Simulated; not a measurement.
# Bands by layer and vacuum level of bilayer T-CdI2, part 3 of 3

Aim: the bands that angle-resolved photoemission would see on bilayer T-CdI2, and the vacuum level.

DFT, PBE, plane-wave PAW, default files, scalar-relativistic (the session's first sound run).

So far, gap on the k-mesh (eV): step 2 (the crystal that the slab is cut from) 2.40.

**5. With spin–orbit coupling**

This step: DFT, PBE, plane-wave PAW, default files, with spin-orbit coupling.

Spin–orbit coupling splits and shifts levels of heavy atoms, so the bands are solved again with spinors.

Input file input.yaml:

```yaml
crystal:
  lattice:
    - [4.2440000002, 0.0, 0.0]
    - [-2.1220000001, 3.6754118138, 0.0]
    - [0.0, 0.0, 25.2775256]
  atoms:
    - { symbol: I, position: [0.3333333333, 0.6666666667, 0.704456921] }
    - { symbol: Cd, position: [0.0, 0.0, 0.6357287351] }
    - { symbol: I, position: [0.6666666667, 0.3333333333, 0.567174345] }
    - { symbol: I, position: [0.3333333333, 0.6666666667, 0.432825655] }
    - { symbol: Cd, position: [0.0, 0.0, 0.3642712649] }
    - { symbol: I, position: [0.6666666667, 0.3333333333, 0.295543079] }
kpoints:
  mp_grid: { grid: [6, 6, 1] }
  band_path:
    path:
      - [0.3333333333333, 0.3333333333333, 0.0]
      - [0.0, 0.0, 0.0]
      - [0.5, 0.0, 0.0]
      - [0.3333333333333, 0.3333333333333, 0.0]
    npoints: 20
scf:
  occupations: { method: fermi_dirac, width: 0.02 }
  n_extra_bands: 26
hamiltonian:
  xc: pbe
  pseudopotentials: { kind: paw_fr }
output:
  forces: true
  write_potential: true
  volumetric_format: []
  fatbands: true
magnetization:
  noncollinear: true
  spin_orbit: true
```

Run with:

```sh
$ dft run input.yaml --threads 4 --pin off --max-ram 12288MiB --backend cpu --events-out ev --progress --plain --runs-dir out
```

Numbers of over 12 decimals in the logs are rounded to 6 here.

Output:

```text
[...]
non-collinear run that drives no moment, with spin-orbit: no starting moment large enough to seed its density (crystal.atoms[].spin), no starting occupations that ask for one, no magnetisation constraint and no magnetic field, so the semilocal B_xc is pinned to zero
Crystal: 6 atoms, lattice volume = 394.290 Å³
Basis set: ecut = 420 eV, 7675 PW (Γ), exchange–correlation on 60×60×360 points (8 copies of the dense FFT grid, shifted against one another)
Bands: 134, of which v1, the nominal top of the filled ones, is band 108 counted from 1 (107 counted from 0)
Symmetry: 12 space group operations + 12 with time reversal
[...]
k-points: 7 of 36
Projection manifold: j_resolved (fully-relativistic pseudo-atomic orbitals)
[...]
SCF iter   1: F=—  HF=-46582.235665 eV  |F-HF|=—  |Δ(HF+E_count)|=         —  Δρ=1.43e-2  dr2=2.20e0  dr2_m=0.00e0 (ungated)  ethr=2.09e-3  |M|=0.00e0 ∫|m|=0.00e0 μB  |m|>n=0.0e0 m-floor=0.0e0 τ_xc=0.0e0  β_m=0.30  ⟨swp⟩=4.1  Hψ=3204  notcnv=0
[...]
spin=Noncollinear: Resta preconditioning applied to the charge; magnetization (m_x, m_y, m_z) channels mix plain (no charge-response kernel on spin).
SCF iter   2: F=—  HF=-46581.753169 eV  |F-HF|=—  |Δ(HF+E_count)|=   4.82e-1  Δρ=9.35e-3  dr2=6.85e-1  dr2_m=0.00e0 (ungated)  ethr=2.04e-3  |M|=0.00e0 ∫|m|=0.00e0 μB  |m|>n=0.0e0 m-floor=0.0e0 τ_xc=0.0e0  β_m=0.49  ⟨swp⟩=3.0  Hψ=633  notcnv=0
[...]
SCF iter   9: F=-46581.576578 eV  HF=-46581.576578 eV  |F-HF|=7.10e-9  |Δ(HF+E_count)|=   3.14e-7  Δρ=1.17e-6  dr2=9.18e-9  dr2_m=0.00e0 (ungated)  ethr=9.26e-11  |M|=0.00e0 ∫|m|=0.00e0 μB  |m|>n=0.0e0 m-floor=0.0e0 τ_xc=0.0e0  ⟨swp⟩=19.3  Hψ=3868  notcnv=0
SCF 1 converged in 9 iterations: F = -46581.576578 eV  dr2 = 9.18e-9
[...]
SCF converged after 9 iterations
Magnetization: |M| = 0.0000 μB,  M = (+0.0000, +0.0000, +0.0000) μB
Absolute magnetization: 0.0000 μB (∫|m|)
  site 0: m = (+0.0000, +0.0000, +0.0000) μB, |m| = 0.0000 μB  (R = 1.24 Å)
  site 1: m = (+0.0000, +0.0000, +0.0000) μB, |m| = 0.0000 μB  (R = 1.24 Å)
  site 2: m = (+0.0000, +0.0000, +0.0000) μB, |m| = 0.0000 μB  (R = 1.24 Å)
  site 3: m = (+0.0000, +0.0000, +0.0000) μB, |m| = 0.0000 μB  (R = 1.24 Å)
  site 4: m = (+0.0000, +0.0000, +0.0000) μB, |m| = 0.0000 μB  (R = 1.24 Å)
  site 5: m = (+0.0000, +0.0000, +0.0000) μB, |m| = 0.0000 μB  (R = 1.24 Å)
Free energy (F): -46581.576578 eV
[...]
Internal energy: -46581.576578 eV  (E = F + TS)
E sigma→0 (E₀):  -46581.576578 eV
Fermi energy:    1.871919 eV
[...]
--- Forces (eV/Å), atoms counted from 1 ---
  atom   1  I      0.00000000    -0.00000000     0.10822492
  atom   2  Cd     0.00000000     0.00000000     0.02892505
  atom   3  I      0.00000000     0.00000000    -0.00340076
  atom   4  I      0.00000000    -0.00000000     0.00340076
  atom   5  Cd    -0.00000000    -0.00000000    -0.02892505
  atom   6  I     -0.00000000     0.00000000    -0.10822492
  max |Σ_I F_I| component: 4.70e-18 eV/Å
--- Band table (eV; the first three rows and the last of 7) ---
  k-point 0: bands = [... 104 lower, 0.7905, 0.7905, 0.8623, 0.8623, 3.2084, 3.2084, 3.7919, 3.7919, ... 22 higher]
  k-point 1: bands = [... 104 lower, 0.5102, 0.5102, 0.6733, 0.6733, 3.8004, 3.8004, 3.9736, 3.9736, ... 22 higher]
  k-point 2: bands = [... 104 lower, 0.4054, 0.4054, 0.5996, 0.5996, 3.2399, 3.2399, 3.5237, 3.5237, ... 22 higher]
  k-point 6: bands = [... 104 lower, 0.0043, 0.0043, 0.1973, 0.1973, 3.3518, 3.3518, 3.7511, 3.7511, ... 22 higher]
```

It took 3.2 min on 4 threads of Intel Xeon Platinum 8488C (Sapphire Rapids), shared host; peak memory 4.4 GiB.

Numbers from this step:

```yaml
free_energy: -46581.5766 eV
fermi_energy: 1.872 eV
gap_on_the_k_mesh: 2.041 eV
gap_on_the_path: 2.041 eV
least_direct_gap_on_the_path: 2.346 eV
valence_top_on_path: 0 eV
ionisation_potential_upper_face: 5.905 eV
upper_vacuum_level_less_the_lowest_empty_level_kohn_sham_affinity: 3.864 eV
ionisation_potential_lower_face: 5.905 eV
```

The electronic bands at the labelled points (eV, zero at the valence-band maximum; v1 is the highest filled band, c1 the lowest empty one):

| point | v4 | v3 | v2 | v1 | c1 | c2 | c3 | c4 |
| --- | --- | --- | --- | --- | --- | --- | --- | --- |
| K | -0.86 | -0.86 | -0.67 | -0.67 | 2.49 | 2.49 | 2.89 | 2.89 |
| halfway | -0.62 | -0.62 | -0.38 | -0.38 | 2.95 | 2.95 | 3.00 | 3.00 |
| Γ | -0.07 | -0.07 | 0.00 | 0.00 | 2.35 | 2.35 | 2.93 | 2.93 |
| halfway | -0.42 | -0.42 | -0.21 | -0.21 | 2.73 | 2.73 | 3.02 | 3.02 |
| M | -0.43 | -0.43 | -0.36 | -0.36 | 2.04 | 2.04 | 2.21 | 2.21 |
| halfway | -0.73 | -0.73 | -0.57 | -0.57 | 2.46 | 2.46 | 2.55 | 2.55 |
| K | -0.86 | -0.86 | -0.67 | -0.67 | 2.49 | 2.49 | 2.89 | 2.89 |

The two runs compared:

| quantity | this run | base run | difference |
| --- | --- | --- | --- |
| ionisation potential, upper face (eV) | 5.9046 | 6.263 | -0.358 |
| upper vacuum level less the lowest empty level (Kohn–Sham affinity) (eV) | 3.864 | 3.896 | -0.0320 |
| gap on the k-mesh (eV) | 2.0406 | 2.3670 | -0.326 |

One result that differs is the gap on the k-mesh, 2.04 eV against 2.37 eV.

**6. Constant-energy maps**

This step: DFT, PBE, plane-wave PAW, default files, scalar-relativistic.

Analysers record intensity over the zone at fixed energy, so the same weights are taken on a square grid of wave vectors.

Input file input.yaml:

```yaml
crystal:
  lattice:
    - [4.2440000002, 0.0, 0.0]
    - [-2.1220000001, 3.6754118138, 0.0]
    - [0.0, 0.0, 25.2775256]
  atoms:
    - { symbol: I, position: [0.3333333333, 0.6666666667, 0.704456921] }
    - { symbol: Cd, position: [0.0, 0.0, 0.6357287351] }
    - { symbol: I, position: [0.6666666667, 0.3333333333, 0.567174345] }
    - { symbol: I, position: [0.3333333333, 0.6666666667, 0.432825655] }
    - { symbol: Cd, position: [0.0, 0.0, 0.3642712649] }
    - { symbol: I, position: [0.6666666667, 0.3333333333, 0.295543079] }
kpoints:
  mp_grid: { grid: [6, 6, 1] }
scf:
  occupations: { method: fermi_dirac, width: 0.02 }
  n_extra_bands: 13
hamiltonian:
  xc: pbe
  pseudopotentials: { kind: paw }
output:
  forces: true
  write_potential: true
  volumetric_format: []
  eigenstates:
    kpoints:
      - [0.2840192, -0.2620672, 0.0]
      - [0.3436843, -0.2918997, 0.0]
      - [0.4033493, -0.3217322, 0.0]
      - [0.4630144, -0.3515648, 0.0]
      - [-0.4773205, -0.3813973, 0.0]
      - [-0.4176555, -0.4112298, 0.0]
      # [... 161 more points ...]
      - [-0.0596651, 0.0298325, 0.0]
      - [0.0, 0.0, 0.0]
    e_range: [-3.0, 1.5]
    unfold:
      supercell_matrix: [[1, 0, 0], [0, 1, 0], [0, 0, 1]]
      layers:
        axis: 3
        edges: [0.1373, 0.398548, 0.398648, 0.601351, 0.601451, 0.8627]
```

Output:

```text
[...]
Crystal: 6 atoms, lattice volume = 394.290 Å³
Basis set: ecut = 420 eV, 7675 PW (Γ), exchange–correlation on 60×60×360 points (8 copies of the dense FFT grid, shifted against one another)
Bands: 67, of which v1, the nominal top of the filled ones, is band 54 counted from 1 (53 counted from 0)
Symmetry: 12 space group operations
[...]
k-points: 7 of 36
[...]
SCF iter   1: F=—  HF=-46564.014360 eV  |F-HF|=—  |Δ(HF+E_count)|=         —  Δρ=5.75e-4  dr2=1.60e-3  ethr=1.77e-3  ⟨swp⟩=11.7  Hψ=2302  notcnv=0  defer=4
[...]
SCF iter  10: F=-46564.015272 eV  HF=-46564.015272 eV  |F-HF|=1.52e-8  |Δ(HF+E_count)|=   2.03e-8  Δρ=6.06e-7  dr2=1.57e-8  ethr=1.54e-11  ⟨swp⟩=10.7  Hψ=2938  notcnv=0
SCF 1 converged in 10 iterations: F = -46564.015272 eV  dr2 = 1.57e-8
[...]
SCF converged after 10 iterations
[...]
Free energy (F): -46564.015272 eV
[...]
Internal energy: -46564.015272 eV  (E = F + TS)
E sigma→0 (E₀):  -46564.015272 eV
Fermi energy:    1.701343 eV
[...]
--- Forces (eV/Å), atoms counted from 1 ---
  atom   1  I      0.00000000    -0.00000000     0.09224535
  atom   2  Cd     0.00000000     0.00000000     0.02901718
  atom   3  I      0.00000000     0.00000000     0.01280494
  atom   4  I      0.00000000    -0.00000000    -0.01280494
  atom   5  Cd    -0.00000000    -0.00000000    -0.02901718
  atom   6  I      0.00000000     0.00000000    -0.09224535
  max |Σ_I F_I| component: 1.39e-17 eV/Å
--- Band table (eV; the first three rows and the last of 7) ---
  k-point 0: bands = [... 50 lower, 0.4414, 0.4414, 0.5102, 0.5102, 3.1806, 3.7600, 5.0388, 5.0468, ... 9 higher]
  k-point 1: bands = [... 50 lower, -0.0885, 0.1934, 0.3977, 0.5038, 3.7787, 3.9530, 5.6418, 5.7756, ... 9 higher]
  k-point 2: bands = [... 50 lower, -0.1875, 0.1460, 0.2460, 0.3962, 3.2186, 3.5023, 5.6071, 5.7491, ... 9 higher]
  k-point 6: bands = [... 50 lower, -0.3578, -0.3578, 0.0660, 0.0660, 3.3418, 3.7416, 6.2708, 6.2708, ... 9 higher]
```

The job ended after 36 s (4 threads; peak memory 2.3 GiB).

Numbers from this step:

| Item | Value |
| --- | --- |
| free energy | -46564.0153 eV |
| Fermi energy | 1.701 eV |
| gap on the k-mesh | 2.367 eV |
| ionisation potential, upper face | 6.263 eV |
| upper vacuum level less the lowest empty level (Kohn–Sham affinity) | 3.896 eV |
| ionisation potential, lower face | 6.263 eV |

A(k, E = -0.30 eV), top over kx and ky. Zero: valence-band maximum; centre [0, 0, 0]; axes [1, 0, 0], [0, 1, 0].

Ten even steps from '_' (0.71 eV⁻¹) to '@' (2.48 eV⁻¹):
```
::----::..______....::------::....______..::----::
--::::....________..::------::..________....::::--
::......____________..------..____________......::
--......____________::------::____________......--
::--::::..________..::------::..________..::::--::
::------....__......::------::......__....------::
----------::::::....::------::....::::::----------
--------------::....::::::::::....::--------------
::::--------------::----::----::--------------::::
......::------::::--++==--==++--::::------::......
______..::----::::::++**%%**++::::::----::..______
________....::------**@@@@@@**------::....________
________......::++++##@@@@@@##++++::......________
________....::------**@@@@@@**------::....________
______..::----::::::++**%%**++::::::----::..______
......::------::::--++==--==++--::::------::......
::::--------------::----::----::--------------::::
--------------::....::::::::::....::--------------
----------::::::....::------::....::::::----------
::------....__......::------::......__....------::
::--::::..________..::------::..________..::::--::
--......____________::------::____________......--
::......____________..------..____________......::
--::::....________..::------::..________....::::--
::----::..______....::------::....______..::----::
```
Columns: kx (Å⁻¹) from -1.06 to 1.06; rows upwards: ky (Å⁻¹) from -1.06 to 1.06.

A(k, E = -0.80 eV), top over kx and ky. Zero: valence-band maximum; centre [0, 0, 0]; axes [1, 0, 0], [0, 1, 0].

Ten even steps from '0' (0.61 eV⁻¹) to '9' (1.92 eV⁻¹):
```
5212243212211122123422125
6433233223200023223323346
4642124334100014334212464
5542223334100014333222455
6323343222200022223433236
5211233212211122123321125
3100012334333334332100013
2100001246656566421000012
3210001245459545421000123
2321101365479745631011232
1343222489997999842223431
2332234659821289564322332
3431236537710177356321343
2332234659821289564322332
1343222489997999842223431
2321101365479745631011232
3210001245459545421000123
2100001246656566421000012
3100012334333334332100013
5211233212211122123321125
6323343222200022223433236
5542223334100014333222455
4642124334100014334212464
6433233223200023223323346
5212243212211122123422125
```
Columns: kx (Å⁻¹) from -1.06 to 1.06; rows upwards: ky (Å⁻¹) from -1.06 to 1.06.

Levels are drawn here with a half width of 0.2 eV, so heights of A(k,E) don't compare between steps with other widths.

In the map at -0.30 eV the intensity peaks 0.00 Å⁻¹ from the map's centre (the map runs past the first zone), and 96 % of the points pass 30 % of that peak; the grid step of 0.09 Å⁻¹ is coarse against sharp contours.

**7. Results**

```json
{"ionisation potential": "6.26 eV", "electron affinity (Kohn–Sham)": "3.90 eV"}
```

In words: The valence top of bilayer T-CdI2 lies 6.26 eV below the vacuum and the lowest empty level 3.90 eV without spin–orbit coupling (5.90 and 3.86 eV with it). The gap on the path is indirect, from a point between Γ and M to M; with spin–orbit coupling it is indirect, from Γ to M, 2.04 eV. At 21.2 eV the valence spectrum has its highest listed peaks within 9.95 eV at 0.5 eV (I 5p), 1.5 eV (I 5p), 1.7 eV (I 5p), 2.6 eV (I 5p) and 7.4 eV (Cd 4d). At 1486.7 eV the valence spectrum has its highest listed peak within 13 eV at 7.4 eV (Cd 4d). The shell named is the one with most of the intensity, cross sections included, not always the one with most states there. In the main run, from 1486.7 eV towards hard X-rays the I 5s share grows by 18 points, as its cross section falls more slowly with photon energy than those of the shells it gains on. With spin-orbit coupling on, the ionisation potential moves from 6.26 to 5.90 eV. The in-plane lattice is the parent's, not this functional's own, and band edges are sensitive to such strain. Semilocal functionals put filled localised shells such as Cd 4d too near the top of the filled states. The affinity uses the Kohn–Sham gap, which is too small, so the true affinity is lower and the true ionisation potential usually higher.

[Logs are printed without paths, hosts, clocks, repeated set-up lines and the standing remarks that a program may print on its own settings, such as how far it seeks lower states.]

[Hosts, paths, dates, database ids (printed as entryN), source tags and the programs' standing remarks are cut or masked in the printed files.]

[Maps of the electrostatic potential energy from the program leave out the sawtooth potential of an applied field or a dipole correction, so their vacuum need not be flat; work functions include it.]
